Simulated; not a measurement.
# NbC (Niobocarbide): convergence and level of theory in optics

How far do the settings move the optical read-outs of NbC (Niobocarbide)?

Method: DFT, PBE, plane-wave PAW, default files, scalar-relativistic, independent-particle optical response without local fields.

## 1. The starting structure

The structure is cubic, space group Fm-3m (No. 225). The conventional cell has a = 4.469 Å, b = 4.469 Å, c = 4.469 Å, α = 90.00°, β = 90.00°, γ = 90.00°. Nb has 6 C at 2.23 Å nearest. C has 6 Nb at 2.23 Å nearest. Farther neighbours are not listed.

## 2. Spectrum

With the density converged, the vertical transitions are summed over the zone.

The input, input.yaml:

```yaml
crystal:
  lattice:
    - [0.0, 2.23455, 2.23455]
    - [2.23455, 0.0, 2.23455]
    - [2.23455, 2.23455, 0.0]
  atoms:
    - { symbol: Nb, position: [0.0, 0.0, 0.0] }
    - { symbol: C, position: [0.5, 0.5, 0.5] }
kpoints:
  mp_grid: { grid: [11, 11, 11] }
scf:
  occupations: { method: fermi_dirac, width: 0.05 }
hamiltonian:
  xc: pbe
  pseudopotentials: { kind: paw }
output:
  optics:
    e_range: [0, 20]
    de: 0.05
    sigma: 0.1
    drude_damping: 0.03
    nscf_kmesh: { grid: [14, 14, 14] }
    bands: { spectra_wanted_up_to: 20 }
```

Started as:

```
$ dft run input.yaml --threads 4 --pin off --max-ram 8192MiB --backend cpu --events-out ev --progress --plain --runs-dir out
```

Numbers of over 12 decimals in the logs are rounded to 6 here.

The program printed:

```text
[...]
Crystal: 2 atoms, lattice volume = 22.315 Å³
Basis set: ecut = 420 eV, 411 PW (Γ)
Bands: 13, of which v1, the nominal top of the filled ones, is band 9 counted from 1 (8 counted from 0)
[...]
Space group: Fm-3m (ITA 225), of the structure as read, at distance tolerance 2.8e-5 Å
k-points: 56 of 1331
[...]
SCF 1 converged in 7 iterations: F = -4804.315623 eV  dr2 = 6.23e-12
[...]
SCF converged after 7 iterations
Free energy (F): -4804.315623 eV
[...]
Fermi energy:    18.899688 eV
[...]
(head of the table of spectra)
# intraband_term = drude
# n_periodic_directions = 3
# eps1_interband_at_0(xx yy zz xy xz yz) = 51.151555 51.151555 51.151555 -0.000000 -0.000000 0.000000
# eps1_interband_at_0_completed(xx yy zz) = 51.194587 51.194587 51.194587
# k_sum = mesh_cells
# eps2_relative_error = 0.0014
# drude_weight_relative_error = 0.0063
# eps1_interband_at_0_relative_error = 0.0037
# f_sum_interband_n_eff(xx yy zz) = 13.118036 13.118036 13.118036
# f_sum_interband_n_eff_momentum_only(xx yy zz) = 12.432326 12.432326 12.432326
# fermi_ev = 18.818669
# fermi_mp_grid = 14 14 14
# fermi_mp_shift = 0 0 0
# occupation_method = fermi_dirac
# smearing_width_ev = 5e-2
# drude_damping_ev = 3e-2
# drude_plasma_energy_squared_ev2(xx yy zz xy xz yz) = 56.152729 56.152729 56.152729 -0.000000 -0.000000 -0.000000
# drude_plasma_energy_ev(xx yy zz) = 7.493512 7.493512 7.493512
# f_sum_intraband_n_eff(xx yy zz) = 0.908775 0.908775 0.908775
# f_sum_n_eff(xx yy zz) = 14.026811 14.026811 14.026811 of n_electrons = 17.000000
```

Elapsed: 8 s, on 4 threads of Intel Xeon Platinum 8488C (Sapphire Rapids), shared host; peak memory 1.1 GiB.

Read-outs, printed or worked out from the files:

| Quantity | Value |
| --- | --- |
| main peak of the optical conductivity above 1 eV, first axis | 7.685 eV |
| Drude plasma energy, first axis | 7.494 eV |
| bands summed | 23 |
| spectra valid up to | 26.89 eV |
| program's estimate of the k-sum error in Im epsilon | 0.14 % |
| electrons in the f-sum | 14.03 |

The Im ε, any direction has structure finer than the step of the table below, so its rows give means over 1 eV, whole bins alone (the curve runs from 0.3 to 20 eV). Peaks (eV: height): 3.5: 20.7, 4.3: 16.5, 7.7: 17.7, 11.6: 5.78.

The Im ε, any direction by photon energy; means over each step:

| photon energy (eV) | Im ε, any direction |
| --- | --- |
| 1 | 17.4 |
| 2 | 9.80 |
| 3 | 11.8 |
| 4 | 16.2 |
| 5 | 13.1 |
| 6 | 11.8 |
| 7 | 7.84 |
| 8 | 8.33 |
| 9 | 4.21 |
| 10 | 4.64 |
| 11 | 3.67 |
| 12 | 3.67 |
| 13 | 2.69 |
| 14 | 2.49 |
| 15 | 1.45 |
| 16 | 1.02 |
| 17 | 1.21 |
| 18 | 1.77 |
| 19 | 1.29 |

## 3. Functional LDA

The cell stays as it is, so only the potential changes with the functional.

This step: DFT, LDA, plane-wave PAW, default files, scalar-relativistic, independent-particle optical response without local fields.

input.yaml: that of step 2 with these lines changed.

```diff
@@ -13,3 +13,3 @@
 hamiltonian:
-  xc: pbe
+  xc: lda
   pseudopotentials: { kind: paw }
```

The program printed:

```text
[...]
Crystal: 2 atoms, lattice volume = 22.315 Å³
Basis set: ecut = 420 eV, 411 PW (Γ)
Bands: 13, of which v1, the nominal top of the filled ones, is band 9 counted from 1 (8 counted from 0)
[...]
k-points: 56 of 1331
[...]
SCF 1 converged in 7 iterations: F = -4686.824156 eV  dr2 = 1.91e-13
[...]
SCF converged after 7 iterations
Free energy (F): -4686.824156 eV
[...]
Fermi energy:    18.601350 eV
[...]
(head of the table of spectra)
# intraband_term = drude
# n_periodic_directions = 3
[...]
# eps1_interband_at_0_completed(xx yy zz) = 51.604641 51.604641 51.604641
# k_sum = mesh_cells
# eps2_relative_error = 0.0014
# drude_weight_relative_error = 0.0045
# eps1_interband_at_0_relative_error = 0.0037
# f_sum_interband_n_eff(xx yy zz) = 13.119724 13.119724 13.119724
# f_sum_interband_n_eff_momentum_only(xx yy zz) = 12.471874 12.471874 12.471874
# fermi_ev = 18.521461
# fermi_mp_grid = 14 14 14
# fermi_mp_shift = 0 0 0
# occupation_method = fermi_dirac
# smearing_width_ev = 5e-2
# drude_damping_ev = 3e-2
[...]
# drude_plasma_energy_ev(xx yy zz) = 7.475354 7.475354 7.475354
# f_sum_intraband_n_eff(xx yy zz) = 0.904376 0.904376 0.904376
# f_sum_n_eff(xx yy zz) = 14.024100 14.024100 14.024100 of n_electrons = 17.000000
```

Wall time 7.9 s (4 threads); peak memory 1.1 GiB.

Read-outs, printed or worked out from the files:

```
main peak of the optical conductivity above 1 eV, first axis : 7.656 eV
Drude plasma energy, first axis                              : 7.475 eV
spectra valid up to                                          : 26.86 eV
electrons in the f-sum                                       : 14.02
```

The Im ε has structure finer than the step of the table below, so its rows give means over 0.5 eV, whole bins alone (the curve runs from 0.3 to 20 eV). Peaks (eV: height): base run 3.50: 20.7, 4.35: 16.5, 7.70: 17.7, 11.60: 5.78; functional LDA 3.45: 20.9, 4.40: 16.8, 7.65: 17.8, 11.60: 5.95.

The runs together. Table of Im ε by photon energy; means over each step:

| photon energy (eV) | base run | functional LDA |
| --- | --- | --- |
| 1.0 | 14.8 | 14.9 |
| 1.5 | 8.88 | 8.74 |
| 2.0 | 10.2 | 10.3 |
| 2.5 | 9.33 | 9.49 |
| 3.0 | 10.2 | 10.3 |
| 3.5 | 18.2 | 18.4 |
| 4.0 | 14.7 | 14.8 |
| 4.5 | 16.0 | 16.2 |
| 5.0 | 12.8 | 12.9 |
| 5.5 | 11.2 | 11.3 |
| 6.0 | 12.3 | 12.4 |
| 6.5 | 10.3 | 10.2 |
| 7.0 | 7.58 | 7.47 |
| 7.5 | 10.8 | 11.2 |
| 8.0 | 7.11 | 6.58 |
| 8.5 | 4.45 | 4.53 |
| 9.0 | 4.16 | 4.11 |
| 9.5 | 4.06 | 4.01 |
| 10.0 | 4.66 | 4.54 |
| 10.5 | 4.47 | 4.54 |
| 11.0 | 3.34 | 3.46 |
| 11.5 | 4.89 | 5.14 |
| 12.0 | 3.31 | 3.28 |
| 12.5 | 2.57 | 2.56 |
| 13.0 | 2.67 | 2.92 |
| 13.5 | 2.91 | 2.86 |
| 14.0 | 2.49 | 2.35 |
| 14.5 | 1.85 | 1.77 |
| 15.0 | 1.43 | 1.42 |
| 15.5 | 1.16 | 1.11 |
| 16.0 | 0.993 | 0.994 |
| 16.5 | 1.02 | 1.03 |
| 17.0 | 1.18 | 1.19 |
| 17.5 | 1.69 | 1.79 |
| 18.0 | 1.87 | 1.81 |
| 18.5 | 1.42 | 1.38 |
| 19.0 | 1.32 | 1.28 |
| 19.5 | 1.07 | 1.05 |

The conductivity's main peak above 1 eV goes from 7.68 to 7.66 eV and the Drude plasma energy along the first axis goes from 7.49 to 7.48 eV, at about the same cost.

## 4. Spin-orbit coupling

Spin-orbit coupling splits p, d and f bands, most on heavy atoms, and doubles the states to solve for.

This step: DFT, PBE, plane-wave PAW, default files, with spin-orbit coupling, independent-particle optical response without local fields.

input.yaml: that of step 3 with these lines changed.

```diff
@@ -13,4 +13,7 @@
 hamiltonian:
-  xc: lda
-  pseudopotentials: { kind: paw }
+  xc: pbe
+  pseudopotentials: { kind: paw_fr }
+magnetization:
+  noncollinear: true
+  spin_orbit: true
 output:
```

The program printed:

```text
[...]
Crystal: 2 atoms, lattice volume = 22.315 Å³
Basis set: ecut = 420 eV, 411 PW (Γ)
Bands: 26, of which v1, the nominal top of the filled ones, is band 17 counted from 1 (16 counted from 0)
[...]
k-points: 56 of 1331
[...]
SCF 1 converged in 8 iterations: F = -4805.315649 eV  dr2 = 7.48e-12
[...]
SCF converged after 8 iterations
Magnetization: |M| = 0.0000 μB,  M = (+0.0000, +0.0000, +0.0000) μB
[...]
Free energy (F): -4805.315649 eV
[...]
Fermi energy:    18.901849 eV
[...]
(head of the table of spectra)
# intraband_term = drude
# n_periodic_directions = 3
[...]
# eps1_interband_at_0_completed(xx yy zz) = 51.802090 51.802090 51.802090
# k_sum = mesh_cells
# eps2_relative_error = 0.0013
# drude_weight_relative_error = 0.0062
# eps1_interband_at_0_relative_error = 0.0037
# f_sum_interband_n_eff(xx yy zz) = 13.120654 13.120654 13.120654
# f_sum_interband_n_eff_momentum_only(xx yy zz) = 12.434996 12.434996 12.434996
# fermi_ev = 18.820800
# fermi_mp_grid = 14 14 14
# fermi_mp_shift = 0 0 0
# occupation_method = fermi_dirac
# smearing_width_ev = 5e-2
# drude_damping_ev = 3e-2
[...]
# drude_plasma_energy_ev(xx yy zz) = 7.489880 7.489880 7.489880
# f_sum_intraband_n_eff(xx yy zz) = 0.907894 0.907894 0.907894
# f_sum_n_eff(xx yy zz) = 14.028549 14.028549 14.028549 of n_electrons = 17.000000
```

It took 42 s on 4 threads; peak memory 1.8 GiB; 2.7 min of CPU time.

This step gave:

```
main peak of the optical conductivity above 1 eV, first axis : 7.695 eV
Drude plasma energy, first axis                              : 7.490 eV
bands summed                                                 : 46
spectra valid up to                                          : 26.89 eV
program's estimate of the k-sum error in Im epsilon          : 0.13 %
electrons in the f-sum                                       : 14.03
```

The Im ε has structure finer than the step of the table below, so its rows give means over 0.5 eV, whole bins alone (the curve runs from 0.3 to 20 eV). Peaks (eV: height): base run 3.50: 20.7, 4.35: 16.5, 7.70: 17.7, 11.60: 5.78; spin-orbit coupling 3.50: 20.4, 4.35: 16.5, 7.70: 17.4, 11.60: 5.72.

The runs together. The Im ε by photon energy; means over each step:

```csv
photon energy (eV),base run,spin-orbit coupling
1.0,14.8,14.9
1.5,8.88,8.91
2.0,10.2,10.2
2.5,9.33,9.33
3.0,10.2,10.3
3.5,18.2,18.1
4.0,14.7,14.6
4.5,16.0,16.0
5.0,12.8,12.9
5.5,11.2,11.2
6.0,12.3,12.2
6.5,10.3,10.3
7.0,7.58,7.59
7.5,10.8,10.6
8.0,7.11,7.30
8.5,4.45,4.46
9.0,4.16,4.18
9.5,4.06,4.08
10.0,4.66,4.60
10.5,4.47,4.48
11.0,3.34,3.37
11.5,4.89,4.89
12.0,3.31,3.31
12.5,2.57,2.58
13.0,2.67,2.67
13.5,2.91,2.91
14.0,2.49,2.49
14.5,1.85,1.85
15.0,1.43,1.43
15.5,1.16,1.16
16.0,0.993,0.994
16.5,1.02,1.02
17.0,1.18,1.18
17.5,1.69,1.70
18.0,1.87,1.84
18.5,1.42,1.42
19.0,1.32,1.32
19.5,1.07,1.07
```

The conductivity's main peak above 1 eV hardly moves (7.685 to 7.695 eV) and the Drude plasma energy along the first axis stays at 7.49 eV, at 5.3 times the base run's time.

## 5. Cost and result

Times are for 4 threads of Intel Xeon Platinum 8488C (Sapphire Rapids), shared host. The runs compared:

| no. | run | Drude plasma energy, first axis (eV) | main peak of the optical conductivity above 1 eV, first axis (eV) | time | memory (GiB) |
| --- | --- | --- | --- | --- | --- |
| 1 | spectrum | 7.494 | 7.685 | 8 s | 1.1 |
| 2 | functional LDA | 7.475 | 7.656 | 7.9 s | 1.1 |
| 3 | spin-orbit coupling | 7.490 | 7.695 | 42 s | 1.8 |

## 6. Outcome

```
main peak of the optical conductivity above 1 eV, first axis : 7.68 eV
Drude plasma energy, first axis                              : 7.49 eV
```

What this shows: The Drude plasma energy along the first axis changes by under 1 % in “functional LDA” and “spin-orbit coupling”. Along x the bare Drude plasma energy is 7.5 eV; Re ε first rises through zero at 1.97 eV, far lower, because interband transitions screen the carriers. Im ε is 10.0 there, so the loss peak at that energy is weak. In the base run ε includes the program's bounded estimate of what the bands above those summed add. The carriers' damping of 0.03 eV is typed, not computed; at 0.8 eV the carriers give 12 % of Im ε along the first axis; the rest comes from the sum over bands, which at low energy also holds close bands and the noise of the mesh. The Fermi-Dirac width of 0.05 eV acts as an electron temperature of 580 K in the carriers' term.

[Logs are printed without paths, hosts, clocks, repeated set-up lines and the standing remarks that a program may print on its own settings, such as how far it seeks lower states.]

[Hosts, paths, dates, database ids (printed as entryN), source tags and the programs' standing remarks are cut or masked in the printed files.]
